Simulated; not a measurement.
**ThSO: band edges against volume**

Wanted: the band edges of ThSO over a range of volumes.

Calculated with an electronic-structure code; DFT PBEsol, scalar-relativistic, plane waves, PAW.

Most raw output is cut from this account.

### Step 1. The starting structure

The structure is tetragonal, space group P4/nmm (No. 129). Conventional cell: a = 3.963 Å, b = 3.963 Å, c = 6.746 Å, α = 90.00°, β = 90.00°, γ = 90.00°. Th has 4 O at 2.40 Å and 6 S at 2.99 to 3.73 Å nearest. Nearest to S lie 6 Th at 2.99 to 3.73 Å. O has 4 Th at 2.40 Å nearest. Farther neighbours and most contacts between anions are not listed.

### Step 2. Run at the given cell

The cell keeps its given size, so that the results do not carry the functional's error in volume. The ions relax in it.

The input, input.yaml:

```yaml
crystal:
  lattice:
    - [3.963, 0.0, 0.0]
    - [0.0, 3.963, 0.0]
    - [0.0, 0.0, 6.746]
  atoms:
    - { symbol: Th, position: [0.0, 0.5, 0.2] }
    - { symbol: Th, position: [0.5, 0.0, 0.8] }
    - { symbol: S, position: [0.0, 0.5, 0.647] }
    - { symbol: S, position: [0.5, 0.0, 0.353] }
    - { symbol: O, position: [0.0, 0.0, 0.0] }
    - { symbol: O, position: [0.5, 0.5, 0.0] }
kpoints:
  mp_grid: { grid: [8, 8, 4] }
hamiltonian:
  xc: pbesol
scf:
  occupations: { method: gaussian, width: 0.02 }
output:
  forces: true
  stress: true
  eigenvalues: true
  populations: true
  write_density: true
  write_potential: true
  elf: true
  volumetric_format: npy
relax:
  adjacent_minimum: "off"
  f_tol: 0.001
  max_steps: 60
```

The run is started by

```
dft run input.yaml --threads 4 --pin off --max-ram 9216MiB --backend cpu --events-out ev --progress --plain --runs-dir out
```

Elapsed: 15 s, on 4 threads of Arm Neoverse V1, shared host; peak memory 0.51 GiB; 57 s of CPU time.

Relaxation path:

| step | energy less that of the first step (eV) | largest force component (eV/Å) |
| --- | --- | --- |
| 1 | 0.0000 | 0.4706 |
| 2 | 0.1146 | 1.0433 |
| 3 | -0.0284 | 0.0187 |
| 4 | -0.0285 | 0.0026 |
| 5 | -0.0285 | 0.0007 |

Relaxation step 2 was tried and not accepted.

The run keeps the 16 symmetry operations that it works with, so distortions that break them were not tested.

The atoms that moved most (Å):

| atom | dx | dy | dz | length |
| --- | --- | --- | --- | --- |
| S4 | 0.000 | 0.000 | 0.057 | 0.057 |
| S3 | 0.000 | 0.000 | -0.057 | 0.057 |
| Th2 | 0.000 | 0.000 | 0.006 | 0.006 |
| Th1 | 0.000 | 0.000 | -0.006 | 0.006 |

The relaxed structure:

```xyz
6
Lattice="3.9630 0.0000 0.0000 0.0000 3.9630 0.0000 0.0000 0.0000 6.7460" Properties=species:S:1:pos:R:3 pbc="T T T"
Th    0.0000    1.9815    1.3431
Th    1.9815    0.0000    5.4029
S     0.0000    1.9815    4.3080
S     1.9815    0.0000    2.4380
O     0.0000    0.0000    0.0000
O     1.9815    1.9815    0.0000
```

Numbers from this step:

```yaml
free_energy: -29017.2708 eV
pressure: -2.946 GPa
energy_per_atom: -4836.2118 eV
volume_per_atom: 17.66 Å³/atom
vbm_k: 0, 0, 0
cbm_k: 0, 0, 0
gap_on_the_ground_state_mesh: 0.9826 eV
direct_gap_on_the_ground_state_mesh: 0.9826 eV
```

Valence density in the ac plane at fractional y = 0.000, with atoms of Th and S and O within 0.2 Å of it. It is the smooth field of the valence electrons, not physical close to the nuclei.

Ten steps, logarithmic in the rise over the least value, from '0' (0.0 e/Å³) to '9' (7.1 e/Å³), each cell a mean:
```
98643444433579
77544566654467
44445666665444
22346655565432
11246654566421
01246665665311
00135666654210
00123455543100
00012334321000
00001233321000
00012344332100
00123455543100
00134556554210
00235554554310
01235542555311
01235555554311
01234555554211
11123444432211
22112233222112
43211111111234
66421000011356
98642100012478
99742222223589
```
Columns run along a (4.0 Å), rows up along c (6.7 Å). Atoms in or near the plane, at fractional coordinates: Th at (0.50, 0.80), S at (0.50, 0.36), O at (0.00, 0.00).

ELF in the ac plane at fractional y = 0.000, with atoms of Th and S and O within 0.2 Å of it. It is the smooth field of the valence electrons, not physical close to the nuclei.

Ten even steps from '0' (0.03) to '9' (0.90), each cell a mean:
```
68852467632687
88734899973488
76337865786346
32158610278312
00168500178400
00158731488400
00037888886200
00013688852000
00000244310000
00001234321000
00025788864100
00158999997410
00478988898620
01589731489741
02689710289851
02689853699841
01479988898620
00147888886310
21113567642111
65310123210146
88631000001478
78862000003788
37862011103786
```
Columns run along a (4.0 Å), rows up along c (6.7 Å). Atoms in or near the plane, at fractional coordinates: Th at (0.50, 0.80), S at (0.50, 0.36), O at (0.00, 0.00).

Electrostatic potential energy in the ac plane at fractional y = 0.000, with atoms of Th and S and O within 0.2 Å of it. With pseudopotentials it is smooth inside the atoms' cores, unlike the true potential.

Ten even steps from '0' (-70 eV) to '9' (17 eV), each cell a mean:
```
35798877788964
67887644468886
99985200136899
99874000015899
99874000015799
99875100026899
99986422357899
99998765678999
99999888889999
99999999999999
99999999999999
99999887899999
99998755579999
99997555568999
99997556558999
99998555568999
99999765689999
99999988899999
99999999999999
99999999999999
78999999999998
45899999999975
24799998999963
```
Columns run along a (4.0 Å; values clipped at the 3rd and 97th percentile), rows up along c (6.7 Å). Atoms in or near the plane, at fractional coordinates: Th at (0.50, 0.80), S at (0.50, 0.36), O at (0.00, 0.00).

### Step 3. Effective masses

Central differences along 13 directions give the curvature at each extremum. Two step lengths are used, which the caption names.

The input, input.yaml:

```yaml
crystal:
  lattice:
    - [3.963, 0.0, 0.0]
    - [0.0, 3.963, 0.0]
    - [0.0, 0.0, 6.746]
  atoms:
    - { symbol: Th, position: [0.0, 0.5, 0.199094227] }
    - { symbol: Th, position: [0.5, 0.0, 0.800905773] }
    - { symbol: S, position: [0.0, 0.5, 0.6385959821] }
    - { symbol: S, position: [0.5, 0.0, 0.3614040179] }
    - { symbol: O, position: [0.0, 0.0, 0.0] }
    - { symbol: O, position: [0.5, 0.5, 0.0] }
kpoints:
  mp_grid: { grid: [8, 8, 4] }
hamiltonian:
  xc: pbesol
scf:
  occupations: { method: gaussian, width: 0.01 }
  n_extra_bands: 12
output:
  eigenvalues: true
  eigenstates:
    kpoints:
      - [0.0, 0.0, 0.0]
      - [0.005045848, 0.0, 0.0]
      - [0.0, 0.005045848, 0.0]
      - [0.0, 0.0, 0.008589274]
      - [0.003567954, 0.003567954, 0.0]
      - [0.003567954, -0.003567954, 0.0]
      - [0.003567954, 0.0, 0.006073534]
      - [0.003567954, 0.0, -0.006073534]
      [... 98 more points cut here ...]
checkpoint:
  read: start.run
  write: ck
  compress: false
  write_wavefunctions: false
  write_every: 100000
```

Wall time 6.1 s (4 threads); peak memory 0.48 GiB.

Numbers from this step:

| Quantity | Value |
| --- | --- |
| free energy | -29017.2709 eV |
| gap | 0.9826 eV |
| least direct gap at the extrema | 0.9826 eV |

Principal masses from central differences at 0.008 and 0.03 1/Å; none where several bands meet, where no mass tensor could be fitted or where the gap at the point is too small for a parabola. Band extrema:

| band | point | k1 | k2 | k3 | valleys in the zone | degeneracy | E - E_VBM (eV) | direct gap there (eV) | m1 (m_e) | m2 (m_e) | m3 (m_e) | DOS mass of one valley (m_e) | conductivity mass (m_e) | non-parabolicity (1/eV) |
| --- | --- | --- | --- | --- | --- | --- | --- | --- | --- | --- | --- | --- | --- | --- |
| conduction | Γ | 0 | 0 | 0 | 1 | 1 | 0.9826 | 0.9826 | 0.386 | 0.386 | 0.943 | 0.52 | 0.481 | - |
| valence | Γ | 0 | 0 | 0 | 1 | 2 | 0 | 0.9826 | - | - | - | - | - | - |

Cartesian directions of the cell. Directional masses, by row:

| band | point | branch from the edge | offset from the edge (eV) | m along 100 (m_e) | m along 010 (m_e) | m along 001 (m_e) | m along 110 (m_e) | m along 101 (m_e) | m along 011 (m_e) | m along 111 (m_e) |
| --- | --- | --- | --- | --- | --- | --- | --- | --- | --- | --- |
| conduction | Γ | 1 | 0 | 0.386 | 0.386 | 0.943 | 0.386 | 0.548 | 0.548 | 0.481 |
| valence | Γ | 1 | 0 | 0.466 | 0.466 | 0.864 | 1.37 | 0.605 | 0.605 | 1.15 |
| valence | Γ | 2 | 0 | 0.238 | 0.238 | 0.864 | 0.178 | 0.378 | 0.378 | 0.244 |
| valence | Γ | 3 | 0.0224 | 1.09 | 1.09 | 0.323 | 1.09 | 0.492 | 0.492 | 0.6 |

Band alignment, in eV, zero at the valence-band maximum:

|  | energy (eV) |
| --- | --- |
| conduction Γ | 0.98 |
| valence Γ | 0.00 |
| valence Γ | 0.00 |
| valence Γ | -0.02 |

The refined gap is 0.983 eV, within a few meV of the value on the ground-state mesh. Spin–orbit coupling is left out, and with these heavy atoms it can move the edges and change the masses.

### Step 4. Another volume, V/V0 1.05

Only what the input leaves free is relaxed, among it some of the cell's degrees of freedom.

The next volume of the series.

The cell differs from the one that the last finished run ended in (a 3.963 → 4.028 Å, b 3.963 → 4.028 Å, c 6.746 → 6.857 Å).

The input, input.yaml:

```yaml
crystal:
  lattice:
    - [4.0279787621, 0.0, 0.0]
    - [0.0, 4.0279787621, 0.0]
    - [0.0, 0.0, 6.8566098231]
  atoms:
    - { symbol: Th, position: [0.0, 0.5, 0.199094227] }
    - { symbol: Th, position: [0.5, 0.0, 0.800905773] }
    - { symbol: S, position: [0.0, 0.5, 0.6385959821] }
    - { symbol: S, position: [0.5, 0.0, 0.3614040179] }
    - { symbol: O, position: [0.0, 0.0, 0.0] }
    - { symbol: O, position: [0.5, 0.5, 0.0] }
kpoints:
  mp_grid: { grid: [8, 8, 4] }
hamiltonian:
  xc: pbesol
scf:
  occupations: { method: gaussian, width: 0.02 }
output:
  forces: true
  stress: true
  eigenvalues: true
relax:
  adjacent_minimum: "off"
  f_tol: 0.001
  max_steps: 60
  cell: { stress_tol: 0.02, fix: [volume] }
```

Run time: 25 s. Hardware: 4 threads; peak memory 0.52 GiB.

Step by step:

| step | energy less that of the first step (eV) | largest force component (eV/Å) | pressure (GPa) | volume (Å³) |
| --- | --- | --- | --- | --- |
| 1 | 0.0000 | 0.4248 | -9.36 | 111.25 |
| 2 | 0.0332 | 0.9674 | -7.43 | 111.25 |
| 3 | -0.0093 | 0.1291 | -8.49 | 111.25 |
| 4 | -0.0117 | 0.0406 | -8.59 | 111.25 |
| 5 | -0.0119 | 0.0006 | -8.64 | 111.25 |
| 6* | -0.0120 | 0.0004 | -8.64 | 111.25 |
| 7 | -0.0120 | 0.0004 | -8.63 | 111.25 |
| 8* | -0.0120 | 0.0005 | -8.63 | 111.25 |

Relaxation steps marked * repeat the geometry before them on a plane-wave basis chosen anew for their cell, so energy and pressure can jump there. Relaxation step 2 was tried and not accepted.

Forces are held to the 16 operations that the run works with; a distortion that breaks them can't arise in this run.

| conventional cell, symmetrised | before | after | change |
| --- | --- | --- | --- |
| a (Å) | 4.028 | 4.012 | -0.4 % |
| b (Å) | 4.028 | 4.012 | -0.4 % |
| c (Å) | 6.857 | 6.911 | +0.8 % |
| volume (Å³/atom) | 18.54 | 18.54 | +0.0 % |

The atoms that moved most (Å, as changes of fractional coordinates times the final cell):

| atom | dx | dy | dz | length |
| --- | --- | --- | --- | --- |
| Th1 | 0.000 | 0.000 | -0.024 | 0.024 |
| Th2 | 0.000 | 0.000 | 0.024 | 0.024 |
| S4 | 0.000 | 0.000 | -0.013 | 0.013 |
| S3 | 0.000 | 0.000 | 0.013 | 0.013 |

The relaxation ends with a largest force component of 4.5e-4 eV/Å.

### Step 5. Band mesh and path, V/V0 1.05

A mesh of 10×10×6 points at fixed density shows where the extrema lie and feeds the interpolation.

The input, input.yaml:

```yaml
crystal:
  lattice:
    - [4.0120796292, 0.0, 0.0]
    - [0.0, 4.0120796292, 0.0]
    - [0.0, 0.0, 6.9110604635]
  atoms:
    - { symbol: Th, position: [0.0, 0.5, 0.1956911881] }
    - { symbol: Th, position: [0.5, 0.0, 0.8043088119] }
    - { symbol: S, position: [0.0, 0.5, 0.6405306287] }
    - { symbol: S, position: [0.5, 0.0, 0.3594693713] }
    - { symbol: O, position: [0.0, 0.0, 0.0] }
    - { symbol: O, position: [0.5, 0.5, 0.0] }
kpoints:
  mp_grid: { grid: [8, 8, 4] }
  band_path:
    path:
      - [[0.0, 0.0, 0.0], [0.0, 0.5, 0.0], [0.5, 0.5, 0.0], [0.0, 0.0, 0.0], [0.0, 0.0, 0.5], [0.0, 0.5, 0.5], [0.5, 0.5, 0.5], [0.0, 0.0, 0.5]]
      - [[0.0, 0.5, 0.0], [0.0, 0.5, 0.5]]
      - [[0.5, 0.5, 0.0], [0.5, 0.5, 0.5]]
    npoints: 8
hamiltonian:
  xc: pbesol
scf:
  occupations: { method: gaussian, width: 0.01 }
  n_extra_bands: 12
output:
  eigenvalues: true
  boltztrap: { nscf_kmesh: [10, 10, 6] }
checkpoint:
  read: start.run
  write: ck
  compress: false
  write_wavefunctions: false
  write_every: 100000
```

Elapsed: 7.1 s, on 4 threads; peak memory 0.49 GiB.

This step gave:

```
free energy : -29017.0747 eV
```

Electronic bands along the path, in eV, zero at the Fermi level of the run; v1 is the highest filled band, c1 the lowest empty one:

| point | v4 | v3 | v2 | v1 | c1 | c2 | c3 | c4 |
| --- | --- | --- | --- | --- | --- | --- | --- | --- |
| Γ | -2.28 | -0.58 | -0.57 | -0.57 | 0.57 | 1.77 | 2.28 | 2.54 |
| halfway | -2.50 | -1.96 | -1.36 | -1.04 | 1.55 | 2.13 | 2.47 | 2.62 |
| X | -2.34 | -2.34 | -1.75 | -1.75 | 2.20 | 2.20 | 2.70 | 2.70 |
| halfway | -1.96 | -1.96 | -1.60 | -1.60 | 2.27 | 2.27 | 2.48 | 2.48 |
| M | -2.34 | -2.34 | -1.63 | -1.63 | 2.17 | 2.17 | 2.72 | 2.72 |
| halfway | -2.18 | -1.92 | -1.53 | -1.13 | 2.00 | 2.49 | 2.53 | 2.57 |
| Γ | -2.28 | -0.58 | -0.57 | -0.57 | 0.57 | 1.77 | 2.28 | 2.54 |
| halfway | -2.06 | -1.08 | -0.76 | -0.76 | 0.75 | 1.60 | 2.30 | 2.61 |
| Z | -1.76 | -1.76 | -1.04 | -1.04 | 1.18 | 1.18 | 2.31 | 2.62 |
| halfway | -1.95 | -1.72 | -1.33 | -0.90 | 1.84 | 1.86 | 2.46 | 2.53 |
| R | -2.18 | -2.18 | -1.56 | -1.56 | 2.22 | 2.22 | 2.70 | 2.70 |
| halfway | -1.95 | -1.95 | -1.77 | -1.77 | 2.33 | 2.33 | 2.52 | 2.52 |
| A | -1.65 | -1.65 | -1.58 | -1.58 | 2.33 | 2.33 | 2.46 | 2.46 |
| halfway | -2.55 | -1.82 | -1.33 | -1.20 | 2.17 | 2.43 | 2.45 | 2.54 |
| Z | -1.76 | -1.76 | -1.04 | -1.04 | 1.18 | 1.18 | 2.31 | 2.62 |
| jump to X | -2.34 | -2.34 | -1.75 | -1.75 | 2.20 | 2.20 | 2.70 | 2.70 |
| halfway | -2.26 | -2.26 | -1.64 | -1.64 | 2.22 | 2.22 | 2.75 | 2.75 |
| R | -2.18 | -2.18 | -1.56 | -1.56 | 2.22 | 2.22 | 2.70 | 2.70 |
| jump to M | -2.34 | -2.34 | -1.63 | -1.63 | 2.17 | 2.17 | 2.72 | 2.72 |
| halfway | -1.97 | -1.97 | -1.61 | -1.61 | 2.23 | 2.23 | 2.60 | 2.60 |
| A | -1.65 | -1.65 | -1.58 | -1.58 | 2.33 | 2.33 | 2.46 | 2.46 |

On this path the gap is direct, 1.13 eV, with the valence top at Γ and the conduction bottom at Γ.

### Step 6. Effective masses, V/V0 1.05

input.yaml, the sections that differ from step 5:

```yaml
kpoints:
  mp_grid: { grid: [8, 8, 4] }
output:
  eigenvalues: true
  eigenstates:
    kpoints:
      - [0.0, 0.0, 0.0]
      - [0.005108338, 0.0, 0.0]
      - [0.0, 0.005108338, 0.0]
      - [0.0, 0.0, 0.008799435]
      - [0.003612141, 0.003612141, 0.0]
      - [0.003612141, -0.003612141, 0.0]
      - [0.003612141, 0.0, 0.00622214]
      - [0.003612141, 0.0, -0.00622214]
      [... 98 more points cut here ...]
# crystal, hamiltonian, scf, checkpoint: as in step 5
```

Wall time 6.6 s (4 threads); peak memory 0.49 GiB; 25 s of CPU time.

At V/V0 = 1.05 the gap is 1.13 eV, from Γ to Γ, against 0.98 eV (Γ to Γ) at 1.

### Step 7. Another volume, V/V0 1.025

The cell differs from the one that the last finished run ended in (a 4.012 → 3.996 Å, b 4.012 → 3.996 Å, c 6.911 → 6.802 Å).

The input, input.yaml:

```yaml
crystal:
  lattice:
    - [3.9957535514, 0.0, 0.0]
    - [0.0, 3.9957535514, 0.0]
    - [0.0, 0.0, 6.8017545945]
  atoms:
    - { symbol: Th, position: [0.0, 0.5, 0.199094227] }
    - { symbol: Th, position: [0.5, 0.0, 0.800905773] }
    - { symbol: S, position: [0.0, 0.5, 0.6385959821] }
    - { symbol: S, position: [0.5, 0.0, 0.3614040179] }
    - { symbol: O, position: [0.0, 0.0, 0.0] }
    - { symbol: O, position: [0.5, 0.5, 0.0] }
kpoints:
  mp_grid: { grid: [8, 8, 4] }
hamiltonian:
  xc: pbesol
scf:
  occupations: { method: gaussian, width: 0.02 }
output:
  forces: true
  stress: true
  eigenvalues: true
relax:
  adjacent_minimum: "off"
  f_tol: 0.001
  max_steps: 60
  cell: { stress_tol: 0.02, fix: [volume] }
```

The job ended after 21 s (4 threads; peak memory 0.51 GiB; 81 s of CPU time).

The steps of the relaxation:

| step | energy less that of the first step (eV) | largest force component (eV/Å) | pressure (GPa) | volume (Å³) |
| --- | --- | --- | --- | --- |
| 1 | 0.0000 | 0.2234 | -6.37 | 108.60 |
| 2 | 0.0080 | 0.4968 | -5.41 | 108.60 |
| 3 | -0.0027 | 0.0550 | -5.98 | 108.60 |
| 4 | -0.0030 | 0.0235 | -6.00 | 108.60 |
| 5 | -0.0031 | 0.0035 | -6.02 | 108.60 |
| 6 | -0.0031 | 0.0001 | -6.02 | 108.60 |
| 7* | -0.0032 | 0.0000 | -6.02 | 108.60 |

Relaxation steps marked * repeat the geometry before them on a plane-wave basis chosen anew for their cell, so energy and pressure can jump there. Relaxation step 2 was tried and not accepted.

Forces are held to the 16 operations that the run works with; a distortion that breaks them can't arise in this run.

| conventional cell, symmetrised | before | after | change |
| --- | --- | --- | --- |
| a (Å) | 3.996 | 3.988 | -0.2 % |
| b (Å) | 3.996 | 3.988 | -0.2 % |
| c (Å) | 6.802 | 6.828 | +0.4 % |
| volume (Å³/atom) | 18.10 | 18.10 | -0.0 % |

The atoms that moved most (Å, as changes of fractional coordinates times the final cell):

| atom | dx | dy | dz | length |
| --- | --- | --- | --- | --- |
| Th1 | 0.000 | 0.000 | -0.011 | 0.011 |
| Th2 | 0.000 | 0.000 | 0.011 | 0.011 |

The relaxed structure:

```xyz
6
Lattice="3.9882 0.0000 0.0000 0.0000 3.9882 0.0000 0.0000 0.0000 6.8276" Properties=species:S:1:pos:R:3 pbc="T T T"
Th    0.0000    1.9941    1.3483
Th    1.9941    0.0000    5.4793
S     0.0000    1.9941    4.3649
S     1.9941    0.0000    2.4627
O     0.0000    0.0000    0.0000
O     1.9941    1.9941    0.0000
```

### Step 8. Bands over the whole zone, V/V0 1.025

The input, input.yaml:

```yaml
crystal:
  lattice:
    - [3.9881816175, 0.0, 0.0]
    - [0.0, 3.9881816175, 0.0]
    - [0.0, 0.0, 6.8276066404]
  atoms:
    - { symbol: Th, position: [0.0, 0.5, 0.1974784867] }
    - { symbol: Th, position: [0.5, 0.0, 0.8025215133] }
    - { symbol: S, position: [0.0, 0.5, 0.6392959061] }
    - { symbol: S, position: [0.5, 0.0, 0.3607040939] }
    - { symbol: O, position: [0.0, 0.0, 0.0] }
    - { symbol: O, position: [0.5, 0.5, 0.0] }
kpoints:
  mp_grid: { grid: [8, 8, 4] }
  band_path:
    path:
      - [[0.0, 0.0, 0.0], [0.0, 0.5, 0.0], [0.5, 0.5, 0.0], [0.0, 0.0, 0.0], [0.0, 0.0, 0.5], [0.0, 0.5, 0.5], [0.5, 0.5, 0.5], [0.0, 0.0, 0.5]]
      - [[0.0, 0.5, 0.0], [0.0, 0.5, 0.5]]
      - [[0.5, 0.5, 0.0], [0.5, 0.5, 0.5]]
    npoints: 8
hamiltonian:
  xc: pbesol
scf:
  occupations: { method: gaussian, width: 0.01 }
  n_extra_bands: 12
output:
  eigenvalues: true
  boltztrap: { nscf_kmesh: [10, 10, 6] }
checkpoint:
  read: start.run
  write: ck
  compress: false
  write_wavefunctions: false
  write_every: 100000
```

It took 6.7 s on 4 threads; peak memory 0.48 GiB; 26 s of CPU time.

### Step 9. Effective masses, V/V0 1.025

input.yaml, the sections that differ from step 8:

```yaml
kpoints:
  mp_grid: { grid: [8, 8, 4] }
output:
  eigenvalues: true
  eigenstates:
    kpoints:
      - [0.0, 0.0, 0.0]
      - [0.005077911, 0.0, 0.0]
      - [0.0, 0.005077911, 0.0]
      - [0.0, 0.0, 0.008693179]
      - [0.003590625, 0.003590625, 0.0]
      - [0.003590625, -0.003590625, 0.0]
      - [0.003590625, 0.0, 0.006147006]
      - [0.003590625, 0.0, -0.006147006]
      [... 98 more points cut here ...]
# crystal, hamiltonian, scf, checkpoint: as in step 8
```

The job ended after 6.4 s (4 threads; peak memory 0.49 GiB).

At V/V0 = 1.025 the gap is 1.06 eV, from Γ to Γ, against 1.13 eV (Γ to Γ) at 1.05.

(Part 1 of 2 ends here.)

[Launcher and loader lines and one remark on files are left out of these logs.]

[Logs are printed without paths, hosts, clocks, repeated set-up lines and the standing remarks that a program may print on its own settings, such as how far it seeks lower states.]

[Hosts, paths, dates, database ids (printed as entryN), source tags and the programs' standing remarks are cut or masked in the printed files.]
